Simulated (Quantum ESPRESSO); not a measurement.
# Bands by layer and vacuum level of monolayer T-CdBr2, strain +2 %, part 2 of 3

Wanted: the bands by layer, the work function or ionisation potential, and valence spectra of monolayer T-CdBr2, strain +2 %. Spin–orbit coupling is left out of the bands unless a step names it.

Quantum ESPRESSO 7.5; DFT, PBEsol, plane waves, ultrasoft GBRV pseudopotentials, scalar-relativistic.

So far, gap on the k-mesh (eV): step 2 (relaxing the atoms) 3.28.

### 3. Self-consistent run

The self-consistent run comes first.

File scf.in:

```
&control
  calculation = 'scf'
  prefix = 'pes'
  outdir = './tmp'
  pseudo_dir = './pp'
  tprnfor = .true.
/
&system
  ibrav = 0
  nat = 3
  ntyp = 2
  ecutwfc = 40.0
  ecutrho = 200.0
  occupations = 'smearing'
  nbnd = 21
  smearing = 'fd'
  degauss = 0.00147
/
&electrons
  conv_thr = 1.8e-08
  mixing_beta = 0.3
  electron_maxstep = 120
  mixing_mode = 'local-TF'
/
ATOMIC_SPECIES
Br 79.9040 br_pbesol_v1.4.uspp.F.UPF
Cd 112.4140 cd_pbesol_v1.uspp.F.UPF
CELL_PARAMETERS angstrom
 4.029000220 0.000000000 0.000000000
 -2.014500110 3.489214910 0.000000000
 0.000000000 0.000000000 18.111669420
ATOMIC_POSITIONS crystal
Br 0.333333330 0.666666670 0.584092380
Cd 0.666666670 0.333333330 0.500000000
Br 0.000000000 0.000000000 0.415907620
K_POINTS automatic
6 6 1 0 0 0
```

Run with:

```bash
$ OMP_NUM_THREADS=1 mpirun -n 4 pw.x -nk 4 -in scf.in > scf.out
```

What it wrote:

```text
[banner, memory and clock lines left out]
Program PWSCF v.7.5 starts

          URL

     Message from routine setup:
     using ibrav=0 with symmetry is DISCOURAGED, use correct ibrav instead

     G-vector sticks info

     bravais-lattice index     =            0
     lattice parameter (alat)  =       7.6137  a.u.
     unit-cell volume          =    1718.2252 (a.u.)^3
     number of atoms/cell      =            3
     number of atomic types    =            2
     number of electrons       =        26.00
     number of Kohn-Sham states=           21
     kinetic-energy cutoff     =      40.0000  Ry
     charge density cutoff     =     200.0000  Ry
     scf convergence threshold =      1.8E-08
     mixing beta               =       0.3000
     number of iterations used =            8  local-TF  mixing
     Exchange-correlation= SLA  PW   PSX  PSC
                           (   1   4  10   8   0   0   0)

     celldm(1)=   7.613707  celldm(2)=   0.000000  celldm(3)=   0.000000
     celldm(4)=   0.000000  celldm(5)=   0.000000  celldm(6)=   0.000000

     crystal axes: (cart. coord. in units of alat)
               a(1) = (   1.000000   0.000000   0.000000 )
               a(2) = (  -0.500000   0.866025   0.000000 )
               a(3) = (   0.000000   0.000000   4.495326 )

     reciprocal axes: (cart. coord. in units 2 pi/alat)
               b(1) = (  1.000000  0.577351 -0.000000 )
               b(2) = (  0.000000  1.154701  0.000000 )
               b(3) = (  0.000000 -0.000000  0.222453 )

     PseudoPot. # 1 for Br read from file:
     ./pp/br_pbesol_v1.4.uspp.F.UPF
     Pseudo is Ultrasoft + core correction, Zval =  7.0
     Generated by new atomic code, or converted to UPF format
     Using radial grid of  879 points,  6 beta functions with:
                l(1) =   0
                l(2) =   0
                l(3) =   1
                l(4) =   1
                l(5) =   2
                l(6) =   2
     Q(r) pseudized with  8 coefficients,  rinner =    1.200   1.200   1.200
                                                       1.200   1.200

     PseudoPot. # 2 for Cd read from file:
     ./pp/cd_pbesol_v1.uspp.F.UPF
     Pseudo is Ultrasoft + core correction, Zval = 12.0
     Generated by new atomic code, or converted to UPF format
     Using radial grid of  889 points,  6 beta functions with:
                l(1) =   0
                l(2) =   0
                l(3) =   1
                l(4) =   1
                l(5) =   2
                l(6) =   2
     Q(r) pseudized with  6 coefficients,  rinner =    1.000   1.000   1.000
                                                       1.000   1.000

     atomic species   valence    mass     pseudopotential
     Br                7.00    79.90400     Br( 1.00)
     Cd               12.00   112.41400     Cd( 1.00)

     12 Sym. Ops., with inversion, found ( 6 have fractional translation)

   Cartesian axes

     site n.     atom                  positions (alat units)
         1        Br     tau(   1) = (  -0.0000000   0.5773500   2.6256857  )
         2        Cd     tau(   2) = (   0.5000000   0.2886750   2.2476630  )
         3        Br     tau(   3) = (   0.0000000   0.0000000   1.8696403  )

     number of k points=     7  Fermi-Dirac smearing, width (Ry)=  0.0015
                       cart. coord. in units 2pi/alat
        k(    1) = (   0.0000000   0.0000000   0.0000000), wk =   0.0555556
        k(    2) = (   0.0000000   0.1924502   0.0000000), wk =   0.3333333
        k(    3) = (   0.0000000   0.3849004   0.0000000), wk =   0.3333333
        k(    4) = (   0.0000000  -0.5773505   0.0000000), wk =   0.1666667
        k(    5) = (   0.1666667   0.2886753   0.0000000), wk =   0.3333333
        k(    6) = (   0.1666667   0.4811254   0.0000000), wk =   0.6666667
        k(    7) = (   0.3333333   0.5773505   0.0000000), wk =   0.1111111

     Dense  grid:    82103 G-vectors     FFT dimensions: (  36,  36, 160)

     Smooth grid:    58793 G-vectors     FFT dimensions: (  36,  36, 144)

     Initial potential from superposition of free atoms

     starting charge      25.4999, renormalised to      26.0000

     negative rho (up, down):  2.150E-02 0.000E+00
     Starting wfcs are   17 randomized atomic wfcs +    4 random wfcs

     per-process dynamical memory:    59.7 Mb

     Self-consistent Calculation

     iteration #  1     ecut=    40.00 Ry     beta= 0.30
     Davidson diagonalization with overlap
     ethr =  1.00E-02,  avg # of iterations =  8.4

     Threshold (ethr) on eigenvalues was too large:
     Diagonalizing with lowered threshold

     Davidson diagonalization with overlap
     ethr =  1.00E-04,  avg # of iterations = 12.1

     negative rho (up, down):  2.102E-02 0.000E+00

     total energy              =    -195.69972045 Ry
     estimated scf accuracy    <       0.02941556 Ry

     iteration #  2     ecut=    40.00 Ry     beta= 0.30
     Davidson diagonalization with overlap
     ethr =  1.13E-04,  avg # of iterations =  1.0

     negative rho (up, down):  2.021E-02 0.000E+00

     total energy              =    -195.69093972 Ry
     estimated scf accuracy    <       0.01911339 Ry

     iteration #  3     ecut=    40.00 Ry     beta= 0.30
     Davidson diagonalization with overlap
     ethr =  7.35E-05,  avg # of iterations =  2.0

     negative rho (up, down):  2.102E-02 0.000E+00

     total energy              =    -195.69390478 Ry
     estimated scf accuracy    <       0.00049437 Ry

     iteration #  4     ecut=    40.00 Ry     beta= 0.30
     Davidson diagonalization with overlap
     ethr =  1.90E-06,  avg # of iterations = 12.6

     negative rho (up, down):  2.110E-02 0.000E+00

     total energy              =    -195.69428393 Ry
     estimated scf accuracy    <       0.00015049 Ry

     iteration #  5     ecut=    40.00 Ry     beta= 0.30
     Davidson diagonalization with overlap
     ethr =  5.79E-07,  avg # of iterations =  5.6

     negative rho (up, down):  2.122E-02 0.000E+00

     total energy              =    -195.69425577 Ry
     estimated scf accuracy    <       0.00011163 Ry

     iteration #  6     ecut=    40.00 Ry     beta= 0.30
     Davidson diagonalization with overlap
     ethr =  4.29E-07,  avg # of iterations =  2.7

     negative rho (up, down):  2.121E-02 0.000E+00

     total energy              =    -195.69427361 Ry
     estimated scf accuracy    <       0.00001051 Ry

     iteration #  7     ecut=    40.00 Ry     beta= 0.30
     Davidson diagonalization with overlap
     ethr =  4.04E-08,  avg # of iterations = 11.0

     negative rho (up, down):  2.123E-02 0.000E+00

     total energy              =    -195.69429420 Ry
     estimated scf accuracy    <       0.00000694 Ry

     iteration #  8     ecut=    40.00 Ry     beta= 0.30
     Davidson diagonalization with overlap
     ethr =  2.67E-08,  avg # of iterations =  3.7

     negative rho (up, down):  2.134E-02 0.000E+00

     total energy              =    -195.69430468 Ry
     estimated scf accuracy    <       0.00001310 Ry

     iteration #  9     ecut=    40.00 Ry     beta= 0.30
     Davidson diagonalization with overlap
     ethr =  2.67E-08,  avg # of iterations =  4.6

     negative rho (up, down):  2.139E-02 0.000E+00

     total energy              =    -195.69430501 Ry
     estimated scf accuracy    <       0.00003987 Ry

     iteration # 10     ecut=    40.00 Ry     beta= 0.30
     Davidson diagonalization with overlap
     ethr =  2.67E-08,  avg # of iterations =  1.0

     negative rho (up, down):  2.139E-02 0.000E+00

     total energy              =    -195.69430456 Ry
     estimated scf accuracy    <       0.00003541 Ry

     iteration # 11     ecut=    40.00 Ry     beta= 0.30
     Davidson diagonalization with overlap
     ethr =  2.67E-08,  avg # of iterations =  1.0

     negative rho (up, down):  2.140E-02 0.000E+00

     total energy              =    -195.69430630 Ry
     estimated scf accuracy    <       0.00003435 Ry

     iteration # 12     ecut=    40.00 Ry     beta= 0.30
     Davidson diagonalization with overlap
     ethr =  2.67E-08,  avg # of iterations =  1.0

     negative rho (up, down):  2.140E-02 0.000E+00

     total energy              =    -195.69430600 Ry
     estimated scf accuracy    <       0.00003804 Ry

     iteration # 13     ecut=    40.00 Ry     beta= 0.30
     Davidson diagonalization with overlap
     ethr =  2.67E-08,  avg # of iterations =  1.0

     negative rho (up, down):  2.141E-02 0.000E+00

     total energy              =    -195.69430681 Ry
     estimated scf accuracy    <       0.00003749 Ry

     iteration # 14     ecut=    40.00 Ry     beta= 0.30
     Davidson diagonalization with overlap
     ethr =  2.67E-08,  avg # of iterations =  1.0

     negative rho (up, down):  2.143E-02 0.000E+00

     total energy              =    -195.69430810 Ry
     estimated scf accuracy    <       0.00003946 Ry

     iteration # 15     ecut=    40.00 Ry     beta= 0.30
     Davidson diagonalization with overlap
     ethr =  2.67E-08,  avg # of iterations =  1.0

     negative rho (up, down):  2.130E-02 0.000E+00

     total energy              =    -195.69429274 Ry
     estimated scf accuracy    <       0.00004258 Ry

     iteration # 16     ecut=    40.00 Ry     beta= 0.30
     Davidson diagonalization with overlap
     ethr =  2.67E-08,  avg # of iterations =  2.6

     negative rho (up, down):  2.127E-02 0.000E+00

     total energy              =    -195.69429307 Ry
     estimated scf accuracy    <       0.00001171 Ry

     iteration # 17     ecut=    40.00 Ry     beta= 0.30
     Davidson diagonalization with overlap
     ethr =  2.67E-08,  avg # of iterations =  2.0

     negative rho (up, down):  2.127E-02 0.000E+00

     total energy              =    -195.69429159 Ry
     estimated scf accuracy    <       0.00000661 Ry

     iteration # 18     ecut=    40.00 Ry     beta= 0.30
     Davidson diagonalization with overlap
     ethr =  2.54E-08,  avg # of iterations =  4.1

     negative rho (up, down):  2.127E-02 0.000E+00

     total energy              =    -195.69429276 Ry
     estimated scf accuracy    <       0.00000134 Ry

     iteration # 19     ecut=    40.00 Ry     beta= 0.30
     Davidson diagonalization with overlap
     ethr =  5.15E-09,  avg # of iterations =  4.6

     negative rho (up, down):  2.130E-02 0.000E+00

     total energy              =    -195.69429321 Ry
     estimated scf accuracy    <       0.00000076 Ry

     iteration # 20     ecut=    40.00 Ry     beta= 0.30
     Davidson diagonalization with overlap
     ethr =  2.92E-09,  avg # of iterations =  3.9

     negative rho (up, down):  2.134E-02 0.000E+00

     total energy              =    -195.69429268 Ry
     estimated scf accuracy    <       0.00000201 Ry

     iteration # 21     ecut=    40.00 Ry     beta= 0.30
     Davidson diagonalization with overlap
     ethr =  2.92E-09,  avg # of iterations =  3.0

     negative rho (up, down):  2.134E-02 0.000E+00

     total energy              =    -195.69429278 Ry
     estimated scf accuracy    <       0.00000031 Ry

     iteration # 22     ecut=    40.00 Ry     beta= 0.30
     Davidson diagonalization with overlap
     ethr =  1.20E-09,  avg # of iterations =  4.6

     negative rho (up, down):  2.134E-02 0.000E+00

     total energy              =    -195.69429286 Ry
     estimated scf accuracy    <       0.00000007 Ry

     iteration # 23     ecut=    40.00 Ry     beta= 0.30
     Davidson diagonalization with overlap
     ethr =  2.54E-10,  avg # of iterations =  5.0

     negative rho (up, down):  2.137E-02 0.000E+00

     total energy              =    -195.69429282 Ry
     estimated scf accuracy    <       0.00000003 Ry

     iteration # 24     ecut=    40.00 Ry     beta= 0.30
     Davidson diagonalization with overlap
     ethr =  1.08E-10,  avg # of iterations =  2.9

     negative rho (up, down):  2.137E-02 0.000E+00

     End of self-consistent calculation

          k = 0.0000 0.0000 0.0000 (  7335 PWs)   bands (ev):

   -17.3257 -16.8438 -10.5015 -10.5015 -10.3388 -10.1804 -10.1804  -6.6260
    -4.3086  -4.1389  -4.1389  -3.6867  -3.6866  -0.4061   1.5300   3.0891
     3.2937   4.1818   4.3037   4.3037   5.2553

          k = 0.0000 0.1925 0.0000 (  7361 PWs)   bands (ev):

   -17.2250 -16.8286 -10.4674 -10.4393 -10.2920 -10.1984 -10.1775  -6.6958
    -4.8717  -4.4071  -4.2735  -4.1836  -3.6962   0.2649   2.3288   3.1790
     3.5607   3.7449   4.7040   4.7315   5.3891

          k = 0.0000 0.3849 0.0000 (  7331 PWs)   bands (ev):

   -17.0030 -16.8061 -10.4308 -10.3508 -10.2105 -10.1632 -10.1314  -6.9876
    -5.9210  -4.8908  -4.8776  -3.9817  -3.7409   0.4233   2.4423   4.1819
     4.2748   4.8475   5.0840   5.1594   5.4135

          k = 0.0000-0.5774 0.0000 (  7346 PWs)   bands (ev):

   -16.8401 -16.8394 -10.4291 -10.3625 -10.1923 -10.0869 -10.0504  -7.1944
    -6.4046  -5.0955  -4.9843  -3.8982  -3.7661   0.1416   2.4359   4.4755
     4.6142   5.0659   5.8643   5.8954   6.1304

          k = 0.1667 0.2887 0.0000 (  7365 PWs)   bands (ev):

   -17.0637 -16.8085 -10.4285 -10.3378 -10.2387 -10.2095 -10.1505  -6.8765
    -5.4512  -5.2431  -4.4606  -4.0682  -3.9071   0.6952   3.1463   3.2837
     4.1018   4.2212   5.0118   5.1574   5.4177

          k = 0.1667 0.4811 0.0000 (  7330 PWs)   bands (ev):

   -16.8780 -16.8023 -10.3906 -10.3059 -10.1948 -10.1411 -10.1001  -7.1198
    -6.1229  -5.4647  -4.9978  -4.0845  -3.8559   0.5898   3.1792   4.1819
     4.8536   4.9422   5.3963   5.8179   6.0540

          k = 0.3333 0.5774 0.0000 (  7314 PWs)   bands (ev):

   -16.8073 -16.8073 -10.2874 -10.2874 -10.1704 -10.1704 -10.1443  -7.1282
    -5.8575  -5.8575  -5.4856  -4.0187  -4.0187   0.8191   3.9580   3.9580
     5.2745   5.5567   5.9805   5.9805   6.3444

     the Fermi energy is    -2.4819 ev

!    total energy              =    -195.69429283 Ry
     estimated scf accuracy    <          3.2E-09 Ry
     smearing contrib. (-TS)   =       0.00000000 Ry
     internal energy E=F+TS    =    -195.69429283 Ry

     The total energy is F=E-TS. E is the sum of the following terms:
     one-electron contribution =    -597.10633513 Ry
     hartree contribution      =     308.37955916 Ry
     xc contribution           =     -78.40253058 Ry
     ewald contribution        =     171.43501372 Ry

     convergence has been achieved in  24 iterations

     negative rho (up, down):  2.137E-02 0.000E+00

     Forces acting on atoms (cartesian axes, Ry/au):

     atom    1 type  1   force =     0.00000000   -0.00000000    0.00146073
     atom    2 type  2   force =     0.00000000    0.00000000    0.00000000
     atom    3 type  1   force =     0.00000000    0.00000000   -0.00146073

     Total force =     0.002066     Total SCF correction =     0.000130

     XML data file, charge density, pseudopotentials, collected wavefunctions

                                        0.00s GPU  (     238 calls)
```

Wall time 96 s (4 MPI ranks of Intel Xeon at 2.50GHz (Skylake/Cascade Lake), shared host).

Numbers from this step:

| Quantity | Value |
| --- | --- |
| free energy | -2662.5565 eV |

### 4. Planar potential and vacuum level

pp.x writes the bare plus Hartree potential and average.x takes its planar mean, whose flat part in the vacuum is the vacuum level.

File pp.in:

```
&inputpp
  prefix = 'pes'
  outdir = './tmp'
  filplot = 'v.dat'
  plot_num = 11
/
```

File average.in:

```
1
v.dat
1.0
400
3
3.779
```

Run with:

```bash
$ OMP_NUM_THREADS=1 pp.x -in pp.in > pp.out
$ OMP_NUM_THREADS=1 average.x < average.in > average.out
```

What it wrote:

```text
[banner, memory and clock lines left out]
Program POST-PROC v.7.5 starts

          URL

     ./tmp/pes.save/

     IMPORTANT: XC functional enforced from input :
     Exchange-correlation= PBESOL
                           (   1   4  10   8   0   0   0)
     Any further DFT definition will be discarded
     Please, verify this is what you really want

     G-vector sticks info

     negative rho (up, down):  2.137E-02 0.000E+00

     Calling punch_plot, plot_num =  11
     Writing data to file  v.dat
     Message from routine chdens:
     namelist plot not found or invalid, exiting
```

Run time: 5.5 s. Hardware: 1 MPI rank.

Numbers from this step:

```yaml
ionisation_potential_upper_face: 7.269 eV
upper_vacuum_level_less_the_lowest_empty_level_kohn_sham_affinity: 3.988 eV
ionisation_potential_lower_face: 7.269 eV
```

From the valence-band maximum. Table of planar mean, electrostatic potential by z:

z (Å), planar mean, electrostatic potential (eV) and a bar from the least value:
```
      0.0       7.27 ###########################
      0.5       7.27 ###########################
      1.0       7.27 ###########################
      1.5       7.27 ###########################
      2.0       7.27 ###########################
      2.5       7.27 ###########################
      3.0       7.27 ###########################
      3.5       7.27 ###########################
      4.0       7.27 ###########################
      4.5       7.27 ###########################
      5.0       7.26 ###########################
      5.5       7.21 ##########################
      6.0       6.96 ##########################
      6.5       5.75 #######################
      7.0       1.99 ##############
      7.5       8.72 ##############################
      8.0       0.25 ##########
      8.5      -1.92 #####
      9.0      -4.14 
      9.5      -2.52 ####
     10.0      -1.10 #######
     10.5       8.25 #############################
     11.0       3.00 #################
     11.5       5.10 ######################
     12.0       6.83 ##########################
     12.5       7.18 ##########################
     13.0       7.25 ###########################
     13.5       7.27 ###########################
     14.0       7.27 ###########################
     14.5       7.27 ###########################
     15.0       7.27 ###########################
     15.5       7.27 ###########################
     16.0       7.27 ###########################
     16.5       7.27 ###########################
     17.0       7.27 ###########################
     17.5       7.27 ###########################
     18.0       7.27 ###########################
```

(Continued in part 3 of 3.)

[Logs are printed without paths, hosts, clocks, repeated set-up lines and the standing remarks that a program may print on its own settings, such as how far it seeks lower states.]

[Hosts, paths, dates, database ids (printed as entryN), source tags and the programs' standing remarks are cut or masked in the printed files.]

[Maps of the electrostatic potential energy from the unnamed code leave out the sawtooth potential of an applied field or a dipole correction, so their vacuum need not be flat; work functions include it.]
